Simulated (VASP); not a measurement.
# Free-electron band width, density of states and bare Sommerfeld coefficient of fcc lead

Lead gives four valence electrons per atom to its face-centred cubic crystal. If they behaved as free electrons, the cell volume alone would fix how deep the occupied band reaches, how many states lie at the Fermi level, and how large the electronic specific heat is before lattice vibrations enhance it. This last quantity, the bare Sommerfeld coefficient, matters for a superconductor such as lead: it is the baseline from which the enhancement by electron–phonon coupling is judged.

## From a filled sphere to the specific heat

The ionic potential is replaced by a constant, and the electrons keep the free mass m₀. Plane waves then fill a sphere in k space, two electrons to each allowed wavevector, so that the density n is 2/(2π)³ times the volume of the sphere:

n = k_F³/(3π²)

Measured from the bottom of the band, the Fermi energy is

E_F = ħ²k_F²/(2m₀)

The number of states up to energy E grows as k³, hence as E^(3/2), and must equal Z at E_F. It is therefore Z(E/E_F)^(3/2), and its derivative is the density of states for both spins:

N(E) = (3Z/2E_F) √(E/E_F)

A window of depth Δ below the Fermi level holds

n_Δ = Z[1 − (1 − Δ/E_F)^(3/2)]

electrons. This count averages over fine structure that can distort the value at a single energy.

At low temperature the thermal energy of the electrons rises by (π²/6)(k_BT)²N(E_F), provided N(E) varies little over k_BT. Its temperature derivative is γT, with

γ = (π²/3) k_B² N(E_F)

A magnetic field B shifts the two spin populations by ∓μ_B B, which leaves an excess of N(E_F)μ_B B spins along the field. The Pauli susceptibility per volume follows:

χ_P = μ₀ μ_B² N(E_F)/V

Both expressions are bare: they contain neither electron–phonon nor exchange enhancement.

## The numbers for lead

| quantity | symbol | value | unit | origin |
| --- | --- | --- | --- | --- |
| valence (s and p) electrons in the cell | Z | 4 | – | from the groups of the elements |
| cell volume | V | 30.32 | Å³ | from the cell |
| atoms in the cell | n_a | 1 | – | from the cell |
| depth of a window below the Fermi level | Δ | 1 | eV | chosen condition |
| k mesh of the tetrahedron density of states | mesh | 12×12×12 | – | computed [1] |

[1] Computed: VASP 6.6.1, plane waves and PAW, Kohn-Sham DFT, LDA, spin-orbit coupling.

Constants: a_B = 0.52918 Å; ħ^2/2m_0 = 3.81 eV Å²; e = 1.6022×10⁻¹⁹ C; N_A = 6.0221×10²³ 1/mol; k_B = 1.3806×10⁻²³ J/K; μ_0 = 1.2566×10⁻⁶ N/A²; μ_B = 9.2740×10⁻²⁴ J/T.

The electron density is

n = Z/V = 4/30.32 Å³ = 0.1319 Å⁻³

The corresponding density parameter, the radius of the sphere per electron in Bohr radii, is

r_s/a_B = [3/(4π × 0.1319)]^(1/3)/0.52918 = 2.30

This is an ordinary value for a simple metal, so the density alone gives no warning against the model. The Fermi wavevector and the band width are

k_F = (3π² × 0.1319)^(1/3) = 1.575 Å⁻¹

E_F = 3.81 eV Å² × (1.575 Å⁻¹)² = 9.451 eV

The density of states at the Fermi level, per cell and for both spins, is

N(E_F) = 3 × 4/(2 × 9.451 eV) = 0.6349 states/eV

For the uppermost 1 eV,

n_Δ = 4 × [1 − (1 − 1/9.451)^(3/2)] = 0.6178 electrons

This is only about 3 % less than N(E_F) × 1 eV, as it should be for a window that is shallow beside E_F.

For γ, division by e turns states per eV into states per joule, N_A converts from one atom to a mole, and 10³ gives millijoules:

γ = (π²/3) × (1.3806×10⁻²³)² × 6.0221×10²³/(1.6022×10⁻¹⁹) × 10³ × 0.6349 = 1.50 mJ/(mol K²)

With the volume in cubic metres, the susceptibility is

χ_P = 1.2566×10⁻⁶ × (9.2740×10⁻²⁴)² × 0.6349/(1.6022×10⁻¹⁹ × 30.32×10⁻³⁰) = 1.41×10⁻⁵

Lead as a whole is nevertheless diamagnetic, because the diamagnetism of its electrons, chiefly those of the core, outweighs this spin term.

Since E_F varies as V^(−2/3) and N(E_F) as V^(2/3), an error of 3 % in the volume would move either by only 2 %.

| step | symbol | value | unit |
| --- | --- | --- | --- |
| electron density | n | 0.1319 | 1/Å³ |
| density parameter | r_s/a_B | 2.30 | – |
| Fermi wavevector | k_F | 1.575 | 1/Å |
| occupied band width | E_F | 9.451 | eV |
| density of states at the Fermi level, both spins, per cell | N(E_F) | 0.6349 | states/eV |
| electrons in the window | n_Δ | 0.6178 | – |
| bare Sommerfeld coefficient per mole of atoms | γ | 1.50 | mJ/(mol K²) |
| Pauli volume susceptibility (SI) | χ_P | 1.41×10⁻⁵ | – |

## Against the computed bands

The reference is a density-functional calculation in the local density approximation (LDA), with spin-orbit coupling included. The free-electron model has no such coupling.

| quantity | by hand | reference | unit | hand value less reference |
| --- | --- | --- | --- | --- |
| occupied width of the valence bands | 9.451 | 11.7 (a) | eV | −2.25 (−19.2 %) |
| density of states at the Fermi level | 0.6349 | 0.566 (a) | states/eV | +0.0689 (+12.2 %) |
| electrons within the window | 0.6178 | 0.502 (a) | – | +0.116 (+23 %) |

(a) Full calculation, as in [1].

The band width is too small by 2.25 eV. Both values belong to the same cell volume, so the volume has no part in this miss. The density of states at the Fermi level is 12 % above the tetrahedron value, and γ, being proportional to it, exceeds the corresponding bare value by the same fraction. The sign of this excess is firmer than its size: for the same calculation and the same k mesh, the program's own output gives a somewhat higher density of states at the Fermi level, which leaves a smaller excess. No result from a denser mesh is given here to narrow it down. The window count misses by 23 %.

The energy dependence shows what lies behind these figures. The free-electron column follows from N(E) with E counted from the band bottom. At −8.08 eV, for example, E is 9.451 eV − 8.08 eV, and

N = 0.6349 × √((9.451 − 8.08)/9.451) = 0.242 states/eV

The computed column comes from interpolating the bands linearly within tetrahedra of the k mesh.

computed and free-electron density of states (the reference) (computed: VASP 6.6.1, plane waves and PAW, Kohn-Sham DFT, LDA, spin-orbit coupling):

| E − E_F (eV) | N, computed (states/eV) | N, free electrons (states/eV) |
| --- | --- | --- |
| −12.2 | 0 | 0 |
| −10.8 | 0.181 | 0 |
| −9.45 | 0.319 | 0 |
| −8.08 | 0.655 | 0.242 |
| −6.71 | 0.624 | 0.342 |
| −5.34 | 0 | 0.419 |
| −3.98 | 0.0954 | 0.483 |
| −2.61 | 0.987 | 0.540 |
| −1.24 | 0.273 | 0.592 |
| 0.130 | 0.561 | 0.639 |
| 1.50 | 0.622 | 0.683 |

At −5.34 eV the computed density of states is zero, where the parabola has 0.419 states/eV. The occupied states are thus divided by a gap. In this crystal, with inversion symmetry and no magnetism, each band is doubly degenerate and holds two electrons per cell. With occupied states on both sides of the gap, the four electrons must divide into two below and two above.

## What the misses say about lead

The lower pair occupies a band of mainly 6s character, and the upper pair the bottom of the 6p bands. The free-electron model instead spreads all four over one continuous parabola. The gap shows that this picture fails; that the deep 6s level accounts for the missing width is argued from the character of the bands. Relativistic contraction acts in the same direction, since it deepens the 6s states of a heavy atom.

The better agreement at the Fermi level is partly a matter of where that level falls. The computed density of states is 0.987 states/eV at −2.61 eV, only 0.273 at −1.24 eV, and 0.561 just above the Fermi level. The smooth curve happens to pass near the last of these. Over the window the computed density of states averages 0.502 states/eV, less than at the Fermi level itself, which fits a curve that falls towards the dip and makes the miss of the count the larger one. The count is also the steadier test, since N(E_F) depends more on fine structure near zone faces and on the mesh.

For lead, then, the free-electron model gives an occupied width of 9.451 eV, 0.6349 states/eV at the Fermi level and a bare γ of 1.50 mJ/(mol K²). The last two lie above the bare values of the computed bands, by 12 % against the tetrahedron density of states and by less against the program's own value, and serve as rough estimates; the width should not be used to locate the bottom of the band. A measured γ should lie well above the bare value, because electron–phonon coupling in lead is strong.

The run (VASP, SCF and DOS, LDA, spin-orbit, Pb, 1 atom, k-mesh 12×12×12, cutoff 400 eV) took 39 s on 2 MPI ranks of AMD EPYC 7R43 (Zen 3), shared host.

[Starting structures of one or more of these runs were taken from the Crystallography Open Database.]
